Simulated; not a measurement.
# NaNbO3 (Lueshite): band gap by G0W0 on HSE06, part 2 of 2

How far does one-shot GW move the HSE06 gap of NaNbO3 (Lueshite)?

HSE06, then G0W0 on it, plane waves, PAW. Known limits of the many-body steps: finite bands, screening cutoff and k mesh; no spin-orbit coupling in G0W0.

So far. Step 2 (HSE06 levels on the mesh and at listed points): Over mesh and listed points the gap is 4.150 eV, direct, at k = Γ.

In doubt: masses and optical values from hybrid runs of this build are listed as unsure (step 3), which bears on the screening that GW takes from such a start.

## Step 3: One-shot GW

G0W0 replaces the xc potential by a self-energy built once from the orbitals of the start. Levels are corrected in the window of bands that the input names, at points of the mesh.

This step: G0W0 on HSE06, plane waves, PAW.

input.yaml

```yaml
crystal:
  lattice:
    - [2.7428292764, 1.5835732211, 4.576709489]
    - [-2.7428292764, 1.5835732211, 4.576709489]
    - [0.0, -3.1671464421, 4.576709489]
  atoms:
    - { symbol: Na, position: [0.0019519153, 0.0019519153, 0.0019519153] }
    - { symbol: Na, position: [0.5019519153, 0.5019519153, 0.5019519153] }
    - { symbol: Nb, position: [0.7394924672, 0.7394924672, 0.7394924672] }
    - { symbol: Nb, position: [0.2394924672, 0.2394924672, 0.2394924672] }
    - { symbol: O, position: [0.9705623908, 0.4124732411, 0.5405199856] }
    - { symbol: O, position: [0.4124732411, 0.5405199856, 0.9705623908] }
    - { symbol: O, position: [0.5405199856, 0.9705623908, 0.4124732411] }
    - { symbol: O, position: [0.9124732411, 0.4705623908, 0.0405199856] }
    - { symbol: O, position: [0.0405199856, 0.9124732411, 0.4705623908] }
    - { symbol: O, position: [0.4705623908, 0.0405199856, 0.9124732411] }
kpoints:
  mp_grid: { grid: [4, 4, 4] }
hamiltonian:
  xc: hse06
scf:
  occupations: { method: fixed }
gw:
  n_empty_bands: 654
  ecut_chi: 180.0
  qp_bands: [v3, c3]
  qp_kpoints: band_edges
  screening: { model: contour_deformation }
```

Run with:

```bash
$ dft run input.yaml --threads 3 --pin off --max-ram 92160MiB --backend cuda --events-out ev --progress --plain --runs-dir out --devices 1 --max-vram 13GiB  # rebuilt from the run's record
```

Numbers of over 12 decimals in the logs are rounded to 6 here.

The log of the run:

```text
GPUs: using 1 of 1 available (devices: 1).
[...]
GPU FFT provider: cuFFT
GPU libraries: cuBLAS 13.8.2, cuFFT 12.4.0, cuSOLVER 12.3.4
Crystal: 10 atoms, lattice volume = 119.273 Å³
Basis set: ecut = 420 eV, 2331 PW (Γ)
Bands: 50, of which v1, the nominal top of the filled ones, is band 40 counted from 1 (39 counted from 0)
Symmetry: 6 space group operations
[...]
k-points: 13 of 64 (time reversal used)
[...]
GPU buffer pool allocated for 64000 grid points (all kernels)
[...]
SCF iter   1: F=—  HF=-15492.203678 eV  |F-HF|=—  |Δ(HF+E_count)|=         —  Δρ=1.78e-3  dr2=1.35e-3  ethr=1.77e-3  ⟨swp⟩=6.4  Hψ=2923  notcnv=0
[...]
SCF iter   2: F=-15492.207581 eV  HF=-15492.207282 eV  |F-HF|=2.99e-4  |Δ(HF+E_count)|=   3.60e-3  Δρ=7.91e-4  dr2=3.41e-4  ethr=1.69e-6  ⟨swp⟩=5.2  Hψ=2582  notcnv=0
SCF 1 stopped early in 2 iterations: F = -15492.207581 eV  dr2 = 3.41e-4
[...]
GPU FFT provider: cuFFT
GPU libraries: cuBLAS 13.8.2, cuFFT 12.4.0, cuSOLVER 12.3.4
[...]
GPU buffer pool allocated for 64000 grid points (all kernels)
[...]
Frozen-core exchange: fock
SCF iter   1: F=—  HF=-15495.639827 eV  |F-HF|=—  |Δ(HF+E_count)|=         —  Δρ=1.77e-2  dr2=6.30e-1  ethr=4.26e-6  ⟨swp⟩=6.5  Hψ=3047  notcnv=0
[...]
SCF iter   6: F=-15495.496570 eV  HF=-15495.496575 eV  |F-HF|=5.31e-6  |Δ(HF+E_count)|=   3.12e-4  Δρ=1.57e-4  dr2=1.60e-5  ethr=1.98e-7  ⟨swp⟩=3.2  Hψ=1789  notcnv=0
SCF 2 stopped early in 6 iterations: F = -15495.496570 eV  dr2 = 1.60e-5
[...]
hybrid outer 1: dexx = +4.186e-2 eV, tail = 9.14e-5 eV
GPU FFT provider: cuFFT
GPU libraries: cuBLAS 13.8.2, cuFFT 12.4.0, cuSOLVER 12.3.4
GPU buffer pool allocated for 64000 grid points (all kernels)
[...]
Frozen-core exchange: fock
SCF iter   1: F=—  HF=-15495.495955 eV  |F-HF|=—  |Δ(HF+E_count)|=         —  Δρ=6.14e-5  dr2=1.93e-6  ethr=5.71e-7  ⟨swp⟩=3.0  Hψ=1517  notcnv=0
[...]
SCF iter   3: F=-15495.495956 eV  HF=-15495.495956 eV  |F-HF|=1.84e-9  |Δ(HF+E_count)|=   6.48e-8  Δρ=1.13e-5  dr2=4.05e-8  ethr=3.65e-11  ⟨swp⟩=2.0  Hψ=3046  notcnv=0
SCF 3 converged in 3 iterations: F = -15495.495956 eV  dr2 = 4.05e-8
[...]
NSCF: frozen V_eff on 13 k-points
Exchange-term sweep: 0 of 13 (spin, k) points
Exchange-term sweep: 1 of 13 (spin, k) points
Exchange-term sweep: 2 of 13 (spin, k) points
Exchange-term sweep: 3 of 13 (spin, k) points
Exchange-term sweep: 4 of 13 (spin, k) points
Exchange-term sweep: 5 of 13 (spin, k) points
Exchange-term sweep: 6 of 13 (spin, k) points
Exchange-term sweep: 7 of 13 (spin, k) points
Exchange-term sweep: 8 of 13 (spin, k) points
Exchange-term sweep: 9 of 13 (spin, k) points
Exchange-term sweep: 10 of 13 (spin, k) points
Exchange-term sweep: 11 of 13 (spin, k) points
Exchange-term sweep: 12 of 13 (spin, k) points
Exchange-term sweep: 13 of 13 (spin, k) points
G₀W₀ screening: q 1/13
[... further progress lines ...]
[...]
Free energy (F): -15495.495956 eV
Frozen-core exchange: fock
[...]
Internal energy: -15495.495956 eV  (E = F + TS)
E sigma→0 (E₀):  -15495.495956 eV
Fermi energy:    6.284220 eV
[...]
--- Band table (eV; the first three rows and the last of 13) ---
  k-point 0: bands = [... 36 lower, 5.4113, 6.1655, 6.2842, 6.2842, 10.4346, 10.4346, 10.8046, 13.2388, ... 1 higher]
  k-point 1: bands = [... 36 lower, 5.4874, 6.0235, 6.1290, 6.1562, 10.7615, 10.9446, 11.1722, 12.8784, ... 1 higher]
  k-point 2: bands = [... 36 lower, 5.7082, 5.7082, 5.8308, 5.8308, 11.6449, 11.6449, 12.1939, 12.1939, ... 1 higher]
  k-point 12: bands = [... 36 lower, 5.5883, 5.5883, 5.7642, 5.7642, 12.0024, 12.0024, 12.2741, 12.2741, ... 1 higher]
  guard bands above this table: 5 of the run's 50 bands. The solve was not asked for them (output.publish_guard_bands: true or output.eigenvalues: true publishes all)
--- G₀W₀: contour deformation, 6 samples at zero and on the imaginary axis and 2 off it, 64 q-points, 654 empty bands' worth ---
  eigenvalues of the whole cell's RPA ε∞ on this k-mesh (on a slab, of 1 + 4πα/V) = 3.7928, 3.9942, 3.9942; static W/v taken at q = 0 is 0.254651
  bands read: the sum over 694 bands ends inside a degenerate multiplet in 3 slots, whose members it reads at an even weight; the widest, k=12: bands 693 to 696 (counted from 1) at 2/4 each
  gw.qp_kpoints: band_edges: 12 of 13 stored k-points solved, in 1 pass; an edge of the gap read off the rows below is read off those points alone
    valence top: of the k-points left out ik 12 came nearest to being solved in a further pass, in band 39 (counted from 1, as in the quasiparticle table): it holds the edge there only if its correction is more favourable than any solved in that band by at least 0.520 eV; those differ by 0.048 eV
    conduction bottom: of the k-points left out ik 12 came nearest to being solved in a further pass, in band 42 (counted from 1, as in the quasiparticle table): it holds the edge there only if its correction is more favourable than any solved in that band by at least 1.568 eV; those differ by 0.060 eV
    ik  band        ε_KS         Σx   Σc(E_QP)       V_xc       Z   E_QP_lin       E_QP  E_QP is
     0    38      6.1655   -25.9562     4.0530   -21.8951  0.7628     6.1574     6.1574  root
     0    39      6.2842   -25.8618     4.0099   -21.8489  0.7624     6.2812     6.2812  root
     0    40      6.2842   -25.8618     4.0099   -21.8489  0.7624     6.2812     6.2812  root
     0    41     10.4346   -12.9611    -4.6241   -18.1376  0.8080    10.9897    10.9870  root
     0    42     10.4346   -12.9611    -4.6241   -18.1376  0.8080    10.9897    10.9870  root
     0    43     10.8046   -13.2773    -4.6171   -18.4464  0.8033    11.3595    11.3566  root
     1    38      6.0235   -25.7892     4.0317   -21.7415  0.7619     6.0075     6.0075  root
     1    39      6.1290   -25.7545     4.0210   -21.7201  0.7617     6.1156     6.1156  root
     1    40      6.1562   -25.8402     4.0299   -21.7995  0.7618     6.1454     6.1454  root
     1    41     10.7615   -13.1103    -4.7302   -18.3934  0.8054    11.3174    11.3145  root
     1    42     10.9446   -13.2725    -4.6878   -18.5304  0.8030    11.5178    11.5147  root
     1    43     11.1722   -13.3482    -4.7583   -18.6740  0.8002    11.7429    11.7397  root
     2    38      5.7082   -25.5158     4.0439   -21.4362  0.7602     5.6724     5.6725  root
     2    39      5.8308   -25.5547     4.0385   -21.4886  0.7600     5.8032     5.8032  root
     2    40      5.8308   -25.5547     4.0385   -21.4886  0.7600     5.8032     5.8032  root
     2    41     11.6449   -13.4305    -4.9249   -18.9161  0.7957    12.2090    12.2056  root
     2    42     11.6449   -13.4305    -4.9249   -18.9161  0.7957    12.2090    12.2056  root
     2    43     12.1939   -13.6890    -4.9889   -19.2568  0.7884    12.7768    12.7728  root
     3    38      5.8379   -25.4532     4.0148   -21.4066  0.7605     5.8061     5.8062  root
     3    39      5.8456   -25.6412     4.0545   -21.5577  0.7609     5.8165     5.8166  root
     3    40      6.2628   -25.9083     4.0355   -21.8692  0.7620     6.2592     6.2592  root
     3    41     10.5398   -13.1021    -4.6305   -18.2869  0.8066    11.0970    11.0942  root
     3    42     11.4401   -13.7465    -4.7657   -19.0938  0.7958    12.0252    12.0217  root
     3    43     11.5089   -13.7441    -4.7239   -19.0569  0.7952    12.1015    12.0979  root
     4    38      5.4640   -25.2286     4.0276   -21.1507  0.7589     5.4137     5.4138  root
     4    39      5.5502   -25.6479     3.9730   -21.6413  0.7630     5.5166     5.5166  root
     4    40      6.1248   -25.8376     4.0398   -21.7850  0.7617     6.1119     6.1119  root
     4    41     10.8707   -13.2261    -4.7559   -18.5450  0.8041    11.4366    11.4336  root
     4    42     11.9344   -13.9517    -4.8697   -19.4151  0.7901    12.5321    12.5281  root
     4    43     12.1910   -14.1134    -4.9407   -19.6506  0.7860    12.7917    12.7875  root
     5    38      5.7328   -25.5595     4.0368   -21.4879  0.7608     5.6980     5.6981  root
     5    39      5.7961   -25.4942     4.0354   -21.4271  0.7600     5.7645     5.7645  root
     5    40      5.9541   -25.6133     4.0338   -21.5549  0.7606     5.9296     5.9296  root
     5    41     11.2576   -13.7137    -4.7019   -18.9980  0.7981    11.8434    11.8400  root
     5    42     11.6209   -13.7668    -4.8274   -19.1776  0.7937    12.2080    12.2043  root
     5    43     11.7649   -13.5685    -4.9159   -19.0592  0.7936    12.3433    12.3397  root
     6    38      5.2495   -25.4596     3.7406   -21.6659  0.7650     5.1964     5.1964  root
     6    39      5.5289   -26.3431     3.9372   -22.3876  0.7676     5.5107     5.5107  root
     6    40      6.2765   -25.9529     4.0428   -21.9080  0.7620     6.2745     6.2745  root
     6    41     10.5683   -13.1319    -4.6582   -18.3446  0.8062    11.1257    11.1229  root
[...]
10    38      5.3056   -25.5025     4.0086   -21.4518  0.7604     5.2634     5.2635  root
    10    39      5.4713   -25.2831     4.0815   -21.1506  0.7584     5.4203     5.4203  root
    10    40      6.1042   -25.8283     4.0533   -21.7606  0.7615     6.0898     6.0898  root
    10    41     11.1001   -13.3909    -4.7555   -18.7125  0.8002    11.6693    11.6662  root
    10    42     12.1347   -13.9980    -4.9303   -19.5191  0.7870    12.7296    12.7255  root
    10    43     12.1945   -14.0629    -4.9532   -19.6113  0.7858    12.7939    12.7897  root
    11    38      5.3075   -26.2659     3.9126   -22.3085  0.7696     5.2627     5.2627  root
    11    39      5.8430   -25.5168     4.0406   -21.4437  0.7604     5.8106     5.8106  root
    11    40      5.8430   -25.5168     4.0406   -21.4437  0.7604     5.8106     5.8106  root
    11    41     11.4337   -13.8053    -4.7614   -19.1537  0.7957    12.0243    12.0207  root
    11    42     11.4337   -13.8053    -4.7614   -19.1537  0.7957    12.0243    12.0207  root
    11    43     12.4702   -14.3989    -5.0078   -20.0192  0.7814    13.0874    13.0827  root
```

Wall time 2.9 min (1 × NVIDIA H100 80GB HBM3 (shared by 6 runs) with 3 threads of AMD EPYC 7R13 (Zen 3), shared host); peak memory 2.8 GiB.

This step gave:

```
bands summed                                    : 694
RPA ε∞ on this mesh (eigenvalues)               : 3.793, 3.994, 3.994
plane waves in the screening matrix             : 647
q-points in the mesh                            : 64
G0W0 gap over the corrected points              : 4.706 eV
k of the valence top                            : 0, 0, 0
k of the conduction bottom                      : 0, 0, 0
starting gap on the mesh                        : 4.150 eV
Z at the valence top                            : 0.7624
Z at the conduction bottom                      : 0.8080
least direct G0W0 gap over the corrected points : 4.706 eV
```

Over 12 of 13 irreducible mesh points the G0W0 gap is 4.706 eV, direct, at k = Γ. The HSE06 gap of this run on the mesh is 4.150 eV. The two states that bound the G0W0 gap lie that far apart at the start, so the correction of the gap is 4.706 − 4.150 = +0.556 eV.

Labels follow the order of the start: v1 is the top filled band, c1 the lowest empty one; levels that stay degenerate share a row, the window can cut a multiplet, doubted levels are not marked in this list, bands outside the window were not corrected, and the list may be a part of the corrected levels. The levels before and after the correction (eV, zero at the valence-band top of each column):

```csv
,conduction bottom,valence top
HSE06,4.15,0.00
G0W0,4.71,0.00
```

```csv
,level,occupation,energy (eV)
HSE06,Γ v3,2,-0.119
HSE06,Γ v2-v1,2,0.000
HSE06,Γ c1-c2,0,4.150
HSE06,Γ c3,0,4.520
G0W0,Γ v3,2,-0.124
G0W0,Γ v2-v1,2,0.000
G0W0,Γ c1-c2,0,4.706
G0W0,Γ c3,0,5.075
```

The parts of the quasiparticle energy for the two states that bound the G0W0 gap, in eV on the run's own scale (QP = start + Σx + Σc − Vxc, with Σc at the quasiparticle energy):

```csv
edge,k,band,start,Σx,Σc,Vxc,Z,QP
valence top,Γ,39,6.284,−25.862,4.010,−21.849,0.762,6.281
conduction bottom,Γ,41,10.435,−12.961,−4.624,−18.138,0.808,10.987
```

For a hybrid start, Vxc holds its share of exact exchange.

## Step 4: The runs together

Each gap is the least one over the points named; times are wall times on shared hosts, not benchmarks. A G0W0 time includes the run's own self-consistent start. Runs with listed points see these and the mesh alone, so an edge that moves elsewhere is missed.

```csv
level,mesh,"files, cutoff","bands summed, screening",points,gap (eV),valence top,conduction bottom,least direct gap (eV),time
HSE06,4×4×4,"soft_2 PAW, 420 eV",-,mesh and listed points,4.150,Γ,Γ,4.150,24 s
G0W0@HSE06,4×4×4,"soft_2 PAW, 420 eV","694, 180 eV",12 of 13 irreducible mesh points,4.706,Γ,Γ,4.706,2.9 min
```

## Step 5: Results

```
HSE06 gap over mesh and listed points                : 4.150 eV, direct, at k = Γ
G0W0@HSE06 gap over 12 of 13 irreducible mesh points : 4.706 eV, direct, at k = Γ
GW settings                                          : 4×4×4 mesh, 654 empty bands, screening to 180 eV
known limits                                         : finite bands, screening cutoff and k mesh; no spin-orbit coupling in G0W0
```

What this shows: Over 12 of 13 irreducible mesh points the G0W0 gap is 4.706 eV, direct, at k = Γ. The HSE06 gap of this run on the mesh is 4.150 eV. The two states that bound the G0W0 gap lie that far apart at the start, so the correction of the gap is 4.706 − 4.150 = +0.556 eV. The valence state moves by 6.281 − 6.284 = −0.003 eV and the conduction state by 10.987 − 10.435 = +0.552 eV, on the run's own scale; how far single levels stand from their limit in bands is not shown. Both edges that HSE06 shows over mesh and listed points lie at k points where levels were corrected. Levels at other points were not corrected, so a lower G0W0 gap elsewhere in the zone is not ruled out. No second run with other bands and screening cutoff is shown, so the distance to the basis limit is not known. On another start, G0W0@LDA runs of this series (4×4×4 mesh, soft_2 PAW; not shown as steps) give 4.368 eV with 147 bands and 54 eV, 4.241 eV with 343 bands and 108 eV and 4.293 eV with 694 bands and 180 eV. G0W0 on other starts in this series, not shown as steps and not all at these settings: 4.293 eV on LDA (4×4×4, soft_2 PAW, 694 bands, 180 eV) and 4.947 eV on PBE0 (4×4×4, soft_2 PAW, 694 bands, 180 eV). Two runs of this series at another level, not shown as steps, test spin-orbit coupling. LDA+SOC against LDA: 2.695 − 2.723 = −0.028 eV. Mesh, set of files and cutoff are the same, but the valence top lies at another k point, so this need not be the shift of one pair of states. The spin-orbit run sees mesh and listed points alone, so its gap is an upper bound: the coupling can move an edge off these points, the more so as this crystal has no centre of inversion, and the change over the zone, its sign included where it is small, is not known. What spin-orbit coupling does to the G0W0 levels was not computed, so no sum with the G0W0 gap is formed. The G0W0 runs are scalar-relativistic. No pair of G0W0 runs that differ in the mesh alone is shown (4×4×4 is a supercell whose nearest images lie 22 Å apart), so the error from the mesh is not known here. G0W0 is shown with one set of atomic data (soft_2 PAW), so the error from the files is not known here.

[Paths, hosts, dates, memory and timing lines, banners, echoed tables and standing remarks are left out of the program output.]

[Logs are printed without paths, hosts, clocks, repeated set-up lines and the standing remarks that a program may print on its own settings, such as how far it seeks lower states.]

[Runs of the session that timed out or met a known fault of the program may be left out.]

[Cells called generated may have been cut or substituted from an entry of the Crystallography Open Database or the Materials Project.]

[Hosts, paths, dates, database ids (printed as entryN), source tags and the programs' standing remarks are cut or masked in the printed files.]

[Where an RPA ε∞ is given, it is that of the G0W0 mesh and is not shown converged in it. Names of k-points follow the symmetry that the program found, which can be lower than the space group named. Band edges on a path are those of the sampled points; other points can move an edge, and change direct to indirect where valleys lie close.]

[Hybrid gaps are those of their k-mesh and are not shown converged in it.]
